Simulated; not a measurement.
## Charge state 0 of Zr_Al in AlN (P6_3mc)

How does the lattice of AlN (P6_3mc) respond to Zr_Al at charge 0, and which states lie at the filling edge? The model is a cell of 72 host atoms with 1 Al taken out and 1 Zr put in.

Program: an electronic-structure code. Level of theory: plane-wave PAW DFT, r2SCAN; relaxation and single points of a defect supercell. Results are calculated unless marked as measured.

### 1. The starting structure

The cell holds 72 atoms: 35 Al, 36 N and 1 Zr. Cell: a = 9.320 Å, b = 9.320 Å, c = 9.956 Å, α = 90.0°, β = 90.0°, γ = 120.0°. It derives from AlN (space group P6_3mc). Nearest the centre at fractional (0.444, 0.556, 0.500): Zr34 at 0.00 Å, N11 at 1.89 Å, N43 at 1.89 Å, N35 at 1.89 Å, N40 at 1.90 Å, Al9 at 3.07 Å, Al13 at 3.07 Å, Al41 at 3.07 Å.

Coordinates:

```xyz
72
Lattice="9.3196 0.0000 0.0000 -4.6598 8.0710 0.0000 0.0000 0.0000 9.9565" Properties=species:S:1:pos:R:3 pbc="T T T"
Al    1.5533    0.8968    2.4852
Al    0.0000    1.7936    4.9743
N     1.5533    0.8968    4.3848
N     0.0000    1.7936    1.8957
Al    1.5533    0.8968    7.4634
Al    0.0000    1.7936    9.9525
N     1.5533    0.8968    9.3631
N     0.0000    1.7936    6.8739
Al    0.0000    3.5871    2.4852
Al   -1.5533    4.4839    4.9743
N     0.0000    3.5871    4.3848
N    -1.5533    4.4839    1.8957
Al    0.0000    3.5871    7.4634
Al   -1.5533    4.4839    9.9525
N     0.0000    3.5871    9.3631
N    -1.5533    4.4839    6.8739
Al   -1.5533    6.2774    2.4852
Al   -3.1065    7.1742    4.9743
N    -1.5533    6.2774    4.3848
N    -3.1065    7.1742    1.8957
Al   -1.5533    6.2774    7.4634
Al   -3.1065    7.1742    9.9525
N    -1.5533    6.2774    9.3631
N    -3.1065    7.1742    6.8739
Al    4.6598    0.8968    2.4852
Al    3.1065    1.7936    4.9743
N     4.6598    0.8968    4.3848
N     3.1065    1.7936    1.8957
Al    4.6598    0.8968    7.4634
Al    3.1065    1.7936    9.9525
N     4.6598    0.8968    9.3631
N     3.1065    1.7936    6.8739
Al    3.1065    3.5871    2.4852
Zr    1.5533    4.4839    4.9743
N     3.1065    3.5871    4.3848
N     1.5533    4.4839    1.8957
Al    3.1065    3.5871    7.4634
Al    1.5533    4.4839    9.9525
N     3.1065    3.5871    9.3631
N     1.5533    4.4839    6.8739
Al    1.5533    6.2774    2.4852
Al    0.0000    7.1742    4.9743
N     1.5533    6.2774    4.3848
N     0.0000    7.1742    1.8957
Al    1.5533    6.2774    7.4634
Al    0.0000    7.1742    9.9525
N     1.5533    6.2774    9.3631
N     0.0000    7.1742    6.8739
Al    7.7663    0.8968    2.4852
Al    6.2130    1.7936    4.9743
N     7.7663    0.8968    4.3848
N     6.2130    1.7936    1.8957
Al    7.7663    0.8968    7.4634
Al    6.2130    1.7936    9.9525
N     7.7663    0.8968    9.3631
N     6.2130    1.7936    6.8739
Al    6.2130    3.5871    2.4852
Al    4.6598    4.4839    4.9743
N     6.2130    3.5871    4.3848
N     4.6598    4.4839    1.8957
Al    6.2130    3.5871    7.4634
Al    4.6598    4.4839    9.9525
N     6.2130    3.5871    9.3631
N     4.6598    4.4839    6.8739
Al    4.6598    6.2774    2.4852
Al    3.1065    7.1742    4.9743
N     4.6598    6.2774    4.3848
N     3.1065    7.1742    1.8957
Al    4.6598    6.2774    7.4634
Al    3.1065    7.1742    9.9525
N     4.6598    6.2774    9.3631
N     3.1065    7.1742    6.8739
```

Screening for the image-charge correction: ε∞ = (4.49, 4.49, 4.72), ε0 = (8.15, 8.15, 9.65), computed on the host (DFPT, PBEsol, on the r2SCAN cell), and a cell off the functional's own equilibrium shifts the ionic part.

The cell's shortest repeat is 9.3 Å.

The run is spin-polarised, with the moment locked to 1 μB.

### 2. Relaxing the atoms, r2SCAN

Random displacements of about 0.05 Å break the site symmetry at the start, so that the relaxation can reach a distorted minimum if there is one. Forces are taken at one point at (¼, ¼, ¼). The electron count is odd, so at least one spin is unpaired; this run locks the moment at 1 μB.

The input, q0_M1.relax/input.yaml:

```yaml
crystal:
  lattice:
    - [3.10652185, 3.0e-08, 0.0]
    - [-1.55326095, 2.69032682, 0.0]
    - [0.0, 0.0, 4.97823886]
  atoms:
    - { symbol: Al, position: [0.66666667, 0.33333333, 0.49920333] }
    - { symbol: Al, position: [0.33333333, 0.66666667, 0.99920333] }
    - { symbol: "N", position: [0.66666667, 0.33333333, 0.88079667] }
    - { symbol: "N", position: [0.33333333, 0.66666667, 0.38079667] }
  supercell: [3, 3, 2]
  defects: [{ substitution: { at: 33, symbol: Zr } }]
basis:
  ecutwfc: 500
  xc_grid: 2
hamiltonian:
  xc: r2scan
  pseudopotentials: { kind: paw, paw: { folder: soft_1 } }
kpoints:
  mp_grid: { grid: [1, 1, 1], shift: [0.25, 0.25, 0.25] }
magnetization:
  spin_polarized: true
  initial_magnetization: 1
  spin_locking: { lock_magnetization: hard }
scf:
  occupations: { method: fixed }
  max_iter: 80
output:
  forces: true
  charged_corrections: { epsilon: [4.49, 4.49, 4.72], static_epsilon: [8.15, 8.15, 9.65] }
relax:
  f_tol: 0.02
  max_steps: 80
  random_displacement: { amplitude: 0.05, seed: 5466 }
checkpoint:
  write: "../q0_M1.relax.run"
  compress: false
  write_wavefunctions: true
  write_every: 100000
```

The run is started by

```sh
$ dft run input.yaml --threads 4 --pin off --max-ram 7536MiB --backend cpu --events-out ev --progress --plain --runs-dir out
```

Numbers of over 12 decimals in the logs are rounded to 6 here.

Log:

```text
[... repeated set-up lines and file paths are left out, and long positions are rounded to six places ...]
Warning: This run holds its total moment fixed (magnetization.spin_locking.lock_magnetization: hard) and mixes its density by anderson or broyden (scf.mixing.algorithm, typed or taken by auto). [...]
Engine: dft, aarch64-unknown-linux-gnu
Pseudopotentials: kind: paw
Pseudopotential: Al, paw, valence charge 3, recommended cutoff 500 eV (meta_gga), soft_1/Al.paw
Pseudopotential: N, paw, valence charge 5, recommended cutoff 500 eV (meta_gga), soft_1/N.paw
Pseudopotential: Zr, paw, valence charge 12, recommended cutoff 500 eV (meta_gga), soft_1/Zr.paw
Functional definition: r2SCAN
  parameter k0 = 0.174
  parameter k1 = 0.065
  parameter a1 = 4.9479
  exchange = r2scan_x(k0 = k0, k1 = k1, a1 = a1)
  correlation = r2scan_c
Crystal: 72 atoms, lattice volume = 748.907 Å³
Basis set: ecut = 500 eV, 18913 PW (Γ), exchange–correlation on 144×144×150 points (8 copies of the dense FFT grid, shifted against one another)
Bands: 221, of which v1, the nominal top of the filled ones, is band 149 counted from 1 (148 counted from 0)
Symmetry: 1 space group operations
k-points: 1
Non-local potential: Al, projectors of the file, l = 0: 2, l = 1: 2, l = 2: 1
Non-local potential: N, projectors of the file, l = 0: 2, l = 1: 2, l = 2: 1
Non-local potential: Zr, projectors of the file, l = 0: 3, l = 1: 2, l = 2: 2, l = 3: 1
PAW form: soft (Blöchl's): semilocal exchange-correlation on the pseudo side does not see the compensation charge
PAW frozen core: Al, regenerated for the run's functional (the file was generated under x = pbe(κ = 0.804, μ = 0.219515), c = pbe(β = 0.066725))
PAW frozen core: N, regenerated for the run's functional (the file was generated under x = pbe(κ = 0.804, μ = 0.219515), c = pbe(β = 0.066725))
PAW frozen core: Zr, regenerated for the run's functional (the file was generated under x = pbe(κ = 0.804, μ = 0.219515), c = pbe(β = 0.066725))
PAW one-centre angular grid: Al, 302 points (default); XC on 160 Gauss nodes
PAW one-centre angular grid: N, 302 points (default); XC on 160 Gauss nodes
PAW one-centre angular grid: Zr, 590 points (default); XC on 160 Gauss nodes
Initial density: superposition of atomic densities (chi_scale 0.1, normalization cell, long waves kept (reshape's long-wave potential 0.31 eV rms))
Starting moments: Σ|m| = 1 μB on 72 of 72 sites
Initial wavefunctions: pseudopotential atomic-orbital guess
Functional: x = r2scan, c = r2scan; τ floored in thin density (d = 2e-4 eV/Å³)
SCF iter   1: F=—  HF=-37113.906316 eV  |F-HF|=—  |Δ(HF+E_count)|=         —  Δρ=6.79e-2 (↑6.79e-2 ↓6.72e-2)  dr2=1.78e2  dr2_τ=4.99e0  dr2_m=2.39e-1  M=1.000 μB ∫|m|=1.015 μB  β_m=1.20  ethr=3.10e-3  ⟨swp⟩=4.0  Hψ=1427  notcnv=0  defer=135
preconditioner: auto → Resta (q_TF=auto, 2.339 Å⁻¹)  ε∞=3.4  [insulator: Δε(μ)=0.025 eV  Ē_g=14.973 eV  n_scr=162 (ndim 8)  ℏωp=23.1 eV  f_vac=0.000  ε∞_Penn≈3.4]
spin=Collinear: Resta preconditioning applied to the charge; magnetization (m = ρ↑ − ρ↓) channel mixes plain (no charge-response kernel on spin).
SCF iter   2: F=—  HF=-37078.733710 eV  |F-HF|=—  |Δ(HF+E_count)|=    3.52e1  Δρ=3.59e-2 (↑3.55e-2 ↓3.59e-2)  dr2=5.23e1  dr2_τ=3.65e-1  dr2_m=6.65e-3  M=1.000 μB ∫|m|=1.093 μB  β_m=1.20  ethr=3.10e-3  ⟨swp⟩=3.0  Hψ=774  notcnv=0  defer=137  κ⁻¹=1.0e0(r=1)
SCF iter   3: F=—  HF=-37072.487238 eV  |F-HF|=—  |Δ(HF+E_count)|=    6.25e0  Δρ=1.75e-2 (↑1.75e-2 ↓1.75e-2)  dr2=5.80e0  dr2_τ=6.79e-2  dr2_m=1.75e-2  M=1.000 μB ∫|m|=1.091 μB  β_m=1.20  ethr=3.10e-3  ⟨swp⟩=4.0  Hψ=1094  notcnv=0  defer=137  κ⁻¹=7.1e-2(r=2)
SCF iter   4: F=—  HF=-37073.301946 eV  |F-HF|=—  |Δ(HF+E_count)|=   8.15e-1  Δρ=1.26e-2 (↑1.26e-2 ↓1.19e-2)  dr2=2.38e0  dr2_τ=3.41e-2  dr2_m=2.82e-2  M=1.000 μB ∫|m|=1.106 μB  β_m=1.20  ethr=1.95e-3  ⟨swp⟩=2.5  Hψ=542  notcnv=0  defer=136  κ⁻¹=9.1e-3(r=3)
SCF iter   5: F=—  HF=-37073.441538 eV  |F-HF|=—  |Δ(HF+E_count)|=   1.40e-1  Δρ=6.56e-3 (↑6.27e-3 ↓6.56e-3)  dr2=8.03e-1  dr2_τ=1.08e-2  dr2_m=9.32e-3  M=1.000 μB ∫|m|=1.166 μB  β_m=1.20  ethr=8.00e-4  ⟨swp⟩=3.0  Hψ=698  notcnv=0  defer=139  κ⁻¹=4.4e-3(r=4)
SCF iter   6: F=—  HF=-37073.513535 eV  |F-HF|=—  |Δ(HF+E_count)|=   7.20e-2  Δρ=2.09e-3 (↑1.51e-3 ↓2.09e-3)  dr2=6.61e-2  dr2_τ=1.21e-3  dr2_m=4.08e-3  M=1.000 μB ∫|m|=1.169 μB  β_m=1.20  ethr=2.70e-4  ⟨swp⟩=3.0  Hψ=689  notcnv=0  defer=140  κ⁻¹=1.2e-3(r=5)
SCF iter   7: F=—  HF=-37073.546341 eV  |F-HF|=—  |Δ(HF+E_count)|=   3.28e-2  Δρ=1.19e-3 (↑1.19e-3 ↓1.06e-3)  dr2=4.15e-2  dr2_τ=3.01e-4  dr2_m=1.31e-3  M=1.000 μB ∫|m|=1.143 μB  β_m=1.20  ethr=2.23e-5  ⟨swp⟩=3.5  Hψ=617  notcnv=0  defer=141  κ⁻¹=2.1e-4(r=6)
SCF iter   8: F=—  HF=-37073.550807 eV  |F-HF|=—  |Δ(HF+E_count)|=   4.47e-3  Δρ=9.70e-4 (↑9.70e-4 ↓8.36e-4)  dr2=3.11e-2  dr2_τ=1.81e-4  dr2_m=4.94e-4  M=1.000 μB ∫|m|=1.137 μB  β_m=1.20  ethr=1.40e-5  ⟨swp⟩=3.0  Hψ=610  notcnv=0  defer=141  κ⁻¹=2.1e-5(r=7)
SCF iter   9: F=—  HF=-37073.553941 eV  |F-HF|=—  |Δ(HF+E_count)|=   3.13e-3  Δρ=7.22e-4 (↑7.22e-4 ↓5.95e-4)  dr2=1.83e-2  dr2_τ=6.40e-5  dr2_m=1.46e-4  M=1.000 μB ∫|m|=1.132 μB  β_m=1.20  ethr=1.05e-5  ⟨swp⟩=3.5  Hψ=617  notcnv=0  defer=141  κ⁻¹=7.1e-6(r=8)
SCF iter  10: F=—  HF=-37073.555516 eV  |F-HF|=—  |Δ(HF+E_count)|=   1.58e-3  Δρ=3.85e-4 (↑3.85e-4 ↓3.58e-4)  dr2=5.81e-3  dr2_τ=3.53e-5  dr2_m=1.26e-4  M=1.000 μB ∫|m|=1.130 μB  β_m=1.20  ethr=6.16e-6  ⟨swp⟩=3.5  Hψ=618  notcnv=0  defer=141  κ⁻¹=9.2e-6(r=8)
SCF iter  11: F=—  HF=-37073.556512 eV  |F-HF|=—  |Δ(HF+E_count)|=   9.96e-4  Δρ=2.16e-4 (↑2.16e-4 ↓1.92e-4)  dr2=1.57e-3  dr2_τ=1.42e-5  dr2_m=6.84e-5  M=1.000 μB ∫|m|=1.129 μB  β_m=1.20  ethr=1.96e-6  ⟨swp⟩=3.0  Hψ=755  notcnv=0  defer=141  κ⁻¹=1.0e-4(r=8)
SCF iter  12: F=—  HF=-37073.556887 eV  |F-HF|=—  |Δ(HF+E_count)|=   3.75e-4  Δρ=1.19e-4 (↑1.19e-4 ↓9.17e-5)  dr2=3.06e-4  dr2_τ=2.70e-6  dr2_m=1.19e-5  M=1.000 μB ∫|m|=1.125 μB  β_m=1.20  ethr=5.29e-7  ⟨swp⟩=3.0  Hψ=614  notcnv=0  defer=141  κ⁻¹=1.2e-4(r=8)
SCF iter  13: F=—  HF=-37073.557089 eV  |F-HF|=—  |Δ(HF+E_count)|=   2.02e-4  Δρ=8.72e-5 (↑8.72e-5 ↓5.64e-5)  dr2=1.58e-4  dr2_τ=9.87e-7  dr2_m=9.91e-6  M=1.000 μB ∫|m|=1.125 μB  β_m=1.20  ethr=1.03e-7  ⟨swp⟩=2.5  Hψ=610  notcnv=0  defer=141  κ⁻¹=5.6e-5(r=8)
SCF iter  14: F=—  HF=-37073.557338 eV  |F-HF|=—  |Δ(HF+E_count)|=   2.50e-4  Δρ=8.35e-5 (↑8.35e-5 ↓4.13e-5)  dr2=1.65e-4  dr2_τ=7.18e-7  dr2_m=9.21e-6  M=1.000 μB ∫|m|=1.125 μB  β_m=1.20  ethr=5.34e-8  ⟨swp⟩=3.0  Hψ=612  notcnv=0  defer=141  κ⁻¹=2.7e-4(r=8)
[...]
SCF iter   3: F=—  HF=-37078.072006 eV  |F-HF|=—  |Δ(HF+E_count)|=   4.36e-5  Δρ=2.85e-4 (↑2.85e-4 ↓1.93e-4)  dr2=2.05e-3  dr2_τ=6.65e-6  dr2_m=2.14e-5  M=1.000 μB ∫|m|=1.108 μB  β_m=1.20  ethr=7.29e-7  ⟨swp⟩=2.0  Hψ=602  notcnv=0  defer=140  κ⁻¹=2.3e-2(r=2)
SCF iter   4: F=—  HF=-37078.071532 eV  |F-HF|=—  |Δ(HF+E_count)|=   4.74e-4  Δρ=1.22e-4 (↑7.10e-5 ↓1.22e-4)  dr2=1.75e-4  dr2_τ=4.74e-6  dr2_m=2.63e-5  M=1.000 μB ∫|m|=1.109 μB  β_m=1.20  ethr=6.90e-7  ⟨swp⟩=3.0  Hψ=609  notcnv=0  defer=141  κ⁻¹=6.3e-3(r=3)
SCF iter   5: F=—  HF=-37078.071744 eV  |F-HF|=—  |Δ(HF+E_count)|=   2.12e-4  Δρ=4.68e-5 (↑4.48e-5 ↓4.68e-5)  dr2=6.57e-5  dr2_τ=4.62e-7  dr2_m=1.53e-6  M=1.000 μB ∫|m|=1.108 μB  β_m=1.20  ethr=5.91e-8  ⟨swp⟩=2.5  Hψ=607  notcnv=0  defer=141  κ⁻¹=1.3e-3(r=4)
SCF iter   6: F=—  HF=-37078.071208 eV  |F-HF|=—  |Δ(HF+E_count)|=   5.36e-4  Δρ=1.88e-5 (↑1.88e-5 ↓1.83e-5)  dr2=7.57e-6  dr2_τ=6.67e-8  dr2_m=1.20e-7  M=1.000 μB ∫|m|=1.108 μB  β_m=1.20  ethr=2.21e-8  ⟨swp⟩=2.5  Hψ=672  notcnv=0  defer=137  κ⁻¹=2.1e-4(r=5)
SCF iter   7: F=—  HF=-37078.071210 eV  |F-HF|=—  |Δ(HF+E_count)|=   2.30e-6  Δρ=8.91e-6 (↑8.91e-6 ↓8.68e-6)  dr2=1.76e-6  dr2_τ=1.90e-8  dr2_m=5.32e-8  M=1.000 μB ∫|m|=1.108 μB  β_m=1.20  ethr=2.55e-9  ⟨swp⟩=2.0  Hψ=602  notcnv=0  defer=137  κ⁻¹=1.8e-4(r=6)
SCF iter   8: F=—  HF=-37078.071211 eV  |F-HF|=—  |Δ(HF+E_count)|=   8.01e-7  Δρ=3.87e-6 (↑3.80e-6 ↓3.87e-6)  dr2=3.28e-7  dr2_τ=3.60e-9  dr2_m=4.10e-9  M=1.000 μB ∫|m|=1.108 μB  β_m=1.20  ethr=5.94e-10  ⟨swp⟩=2.0  Hψ=602  notcnv=0  defer=137  κ⁻¹=5.9e-5(r=7)
SCF iter   9: F=—  HF=-37078.071211 eV  |F-HF|=—  |Δ(HF+E_count)|=   1.12e-7  Δρ=1.91e-6 (↑1.91e-6 ↓1.89e-6)  dr2=7.25e-8  dr2_τ=9.81e-10  dr2_m=1.31e-9  M=1.000 μB ∫|m|=1.108 μB  β_m=1.20  ethr=3.37e-11  ⟨swp⟩=4.0  Hψ=1194  notcnv=0  κ⁻¹=1.8e-5(r=8)
SCF iter  10: F=—  HF=-37078.071211 eV  |F-HF|=—  |Δ(HF+E_count)|=   4.37e-8  Δρ=7.70e-7 (↑7.70e-7 ↓7.42e-7)  dr2=1.20e-8  dr2_τ=1.37e-10  dr2_m=3.82e-10  M=1.000 μB ∫|m|=1.108 μB  β_m=1.20  ethr=2.44e-11  ⟨swp⟩=3.5  Hψ=1045  notcnv=0  κ⁻¹=3.1e-6(r=8)
SCF iter  11: F=-37078.071211 eV  HF=-37078.071211 eV  |F-HF|=4.22e-10  |Δ(HF+E_count)|=   5.73e-9  Δρ=4.82e-7 (↑4.82e-7 ↓4.36e-7)  dr2=4.43e-9  dr2_τ=4.70e-11  dr2_m=9.36e-11  M=1.000 μB ∫|m|=1.108 μB  ethr=4.06e-12  ⟨swp⟩=3.0  Hψ=900  notcnv=0
SCF 9 converged in 11 iterations: F = -37078.071211 eV  dr2 = 4.43e-9
relax step   9: F+E_penalty+E_count = -37078.07121092 eV  Δ(F+E_penalty+E_count) = -8.336e-4 eV  max|allowed force component| = 1.716e-2 eV/Å  Δτ_max = 0.0083 Å  (11 SCF iters, accepted)
NSCF: frozen V_eff on 1 k-points
the band table was solved once a step of the walk had ended and its energy, with any forces and stress, was formed, with the checks that follow a solve (2449 applications of the Hamiltonian). They found nothing against the state; [...]
iter 1 solved again at ethr=1.49e-12 eV; its pass at ethr=3.10e-3 eV (dr2=4.43e-9 eV) is discarded
SCF iter   1: F=—  HF=-37078.071211 eV  |F-HF|=—  |Δ(HF+E_count)|=         —  Δρ=4.82e-7 (↑4.82e-7 ↓4.36e-7)  dr2=4.41e-9  dr2_τ=4.69e-11  dr2_m=9.39e-11  M=1.000 μB ∫|m|=1.108 μB  β_m=1.20  ethr=1.49e-12  ⟨swp⟩=2.0  Hψ=1529  notcnv=0
SCF iter   2: F=-37078.071211 eV  HF=-37078.071211 eV  |F-HF|=2.11e-10  |Δ(HF+E_count)|=  6.11e-10  Δρ=3.66e-7 (↑3.66e-7 ↓3.28e-7)  dr2=3.02e-9  dr2_τ=2.05e-11  dr2_m=1.83e-11  M=1.000 μB ∫|m|=1.108 μB  ethr=1.48e-12  ⟨swp⟩=2.0  Hψ=747  notcnv=0
SCF 10 converged in 2 iterations: F = -37078.071211 eV  dr2 = 3.02e-9
NSCF: frozen V_eff on 1 k-points
the band table was solved once a step of the walk had ended and its energy, with any forces and stress, was formed, with the checks that follow a solve (1551 applications of the Hamiltonian). They found nothing against the state; [...]
SCF converged after 2 iterations
Stability not checked: this state was not tested for a lower state beside it, because the mixer in use, unlike msr1, does not test its closes by its own steps (another_mixer; see scf.mixing.algorithm and scf.lower_state_search)
Magnetization: 1.0000 μB (149.0000 up, 148.0000 down)
Absolute magnetization: 1.1146 μB (∫|ρ↑−ρ↓|, with the PAW one-centre terms)
Spin contamination: 0.0039 ħ² per cell (⟨S²⟩ above its minimum at these occupations)
Per-site moments (μB) at R_I (Å): [(5.566140554873395e-5, 0.775760), (0.00144595, 0.764462), (-0.000219599, 0.778614), [... 69 left out ...]
Free energy (F): -37078.071211 eV
Harris-Foulkes:  -37078.071211 eV  (|F-HF|=2.11e-10)
Internal energy: -37078.071211 eV  (E = F + TS)
E sigma→0 (E₀):  -37078.071211 eV
Fermi energy:    11.158012 (↑ 11.158012, ↓ 6.995826) eV
--- Per-component energies (eV) ---
  E_band       = 315.086438
  E_kinetic    = 5988.735006
  E_local      = -8500.759235  (includes V_loc(G=0)·N_el)
  E_nonlocal   = 1638.638345
  E_hartree    = 3176.981532
  E_xc         = -3585.667027
  E_vxc        = -4421.951614  (∫ρ·V_xc dr)
  E_paw        = -24287.746032  (= ΣΔE_a)
  E_vpaw       = -980.839972  (= ΣTr[D̂ρ^β])
  E_aug_tail   = 0.000330  (compensation charges beyond the density's cutoff)
  E_vtau       = 237.300520  (kinetic-family band-sum trace: ∫τ·v_τ [+ j·A + Jᵃ·Aᵃ] dr)
  E_ewald      = -11504.921270
  E_core_change = -3.332858  (= ΣΔE_core)
  E_smearing   = -0.000000  (= −TS)
  E_closure    = 0.000000  (closes the sum)
  Σ components = -37078.071211   (vs F -37078.071211, Δ=0.00e0)
--- Forces (eV/Å), atoms counted from 1 ---
  atom   1  Al     0.00237043     0.00232882    -0.00793296
  atom   2  Al     0.00526064     0.00577036    -0.00390279
  [... 6 atoms left out ...]
  atom   9  Al    -0.00485609    -0.00249393     0.00916360
  [... 1 atom left out ...]
  atom  11  N     -0.00752434    -0.01233700    -0.00667620
  [... 1 atom left out ...]
  atom  13  Al     0.00624272     0.00311535    -0.00539904
  [... 20 atoms left out ...]
  atom  34  Zr    -0.00680048     0.01236835     0.01046620
  atom  35  N      0.00797964    -0.01326571    -0.00285688
  [... 1 atom left out ...]
  atom  37  Al    -0.00976442     0.00482946    -0.00532045
  [... 2 atoms left out ...]
  atom  40  N      0.00545713     0.00114404     0.00735900
  atom  41  Al     0.00627416     0.00951536     0.00010203
  [... 1 atom left out ...]
  atom  43  N     -0.00221096    -0.00958834     0.00593065
  [... 1 atom left out ...]
  atom  45  Al    -0.00613703    -0.00555800     0.00278798
  [... 27 atoms left out ...]
  max |Σ_I F_I| component: 1.51e-2 eV/Å
--- Band table (eV) ---
  k-point 0 ↑: bands = ["-40.7028", "-18.4984", "-18.3678", "-18.2784", [... 213 left out ...] "18.0462", "18.0665", "18.1758", "18.2785"]
  k-point 0 ↓: bands = ["-40.3845", "-18.3841", "-17.9008", "-17.6999", [... 213 left out ...] "18.0652", "18.0881", "18.2029", "18.3354"]
--- Relaxed structure (9 steps of the walk, 8 accepted, 0 SCFs on fresh bases) ---
  F+E_penalty+E_count = -37078.07121092 eV   max|allowed force component| = 1.716e-2 eV/Å
  atoms:
    - { symbol: Al, position: [0.222095, 0.110641, 0.249864] }
    - { symbol: Al, position: [0.106569, 0.219421, 0.501577] }
    [... 6 atoms left out ...]
    - { symbol: Al, position: [0.215574, 0.441071, 0.248124] }
    [... 1 atom left out ...]
    - { symbol: N, position: [0.199927, 0.434153, 0.436967] }
    [... 1 atom left out ...]
    - { symbol: Al, position: [0.221130, 0.443337, 0.753143] }
    [... 20 atoms left out ...]
    - { symbol: Zr, position: [0.458527, 0.560693, 0.482767] }
    - { symbol: N, position: [0.567362, 0.428276, 0.429105] }
    [... 1 atom left out ...]
    - { symbol: Al, position: [0.556822, 0.444961, 0.754074] }
    [... 2 atoms left out ...]
    - { symbol: N, position: [0.442936, 0.553526, 0.703491] }
    - { symbol: Al, position: [0.559340, 0.786254, 0.241593] }
    [... 1 atom left out ...]
    - { symbol: N, position: [0.566253, 0.804967, 0.428779] }
    [... 1 atom left out ...]
    - { symbol: Al, position: [0.556866, 0.776905, 0.753200] }
    [... 27 atoms left out ...]
```

Run time: 5.1 min. Hardware: 4 threads of Arm Neoverse V2, shared host; peak memory 2.7 GiB; 20 min of CPU time.

Relaxation path:

```csv
step,energy less that of the first step (eV),largest force component (eV/Å)
1,0.0000,6.9462
2,-3.5227,2.0799
3,-4.2653,1.5468
4,-4.4881,0.3544
5,-4.5071,0.1117
6,-4.4975,0.3902
7,-4.5111,0.0539
8,-4.5126,0.0400
9,-4.5135,0.0172
```

Relaxation step 6 was tried and not accepted.

The atoms that moved most (Å, from the sites as typed, ahead of the random displacement, the mean shift of all atoms taken out):

```csv
atom,dx,dy,dz,length
N43,-0.031,0.221,-0.116,0.251
N35,0.182,-0.129,-0.112,0.250
Zr34,0.104,0.043,-0.167,0.202
N11,-0.163,-0.082,-0.034,0.186
N40,-0.008,-0.015,0.131,0.132
Al33,0.058,-0.040,-0.084,0.109
Al41,-0.008,0.070,-0.080,0.106
N36,0.005,-0.001,0.085,0.085
```

The largest force component ends at 0.0172 eV/Å, within the tolerance of 0.02 eV/Å. The energy fell by 4.51 eV, counted from the randomly displaced start.

Neighbours of Zr34 at the end:

```csv
atom,distance (Å)
N35,2.022
N43,2.048
N11,2.137
N40,2.201
N36,2.829
Al33,3.003
Al41,3.015
Al58,3.025
Al66,3.028
Al9,3.050
```

[end of part 1 of 2]

[Logs are printed without paths, hosts, clocks, repeated set-up lines and the standing remarks that a program may print on its own settings, such as how far it seeks lower states.]

[Hosts, paths, dates, database ids (printed as entryN), source tags and the programs' standing remarks are cut or masked in the printed files.]

[A defect's name tells the site on which it was built; relaxed atoms can leave that site.]

[For some hosts the program warned that the k-mesh of the response run may be too coarse for force constants and the static dielectric constant; such warnings are not shown here.]
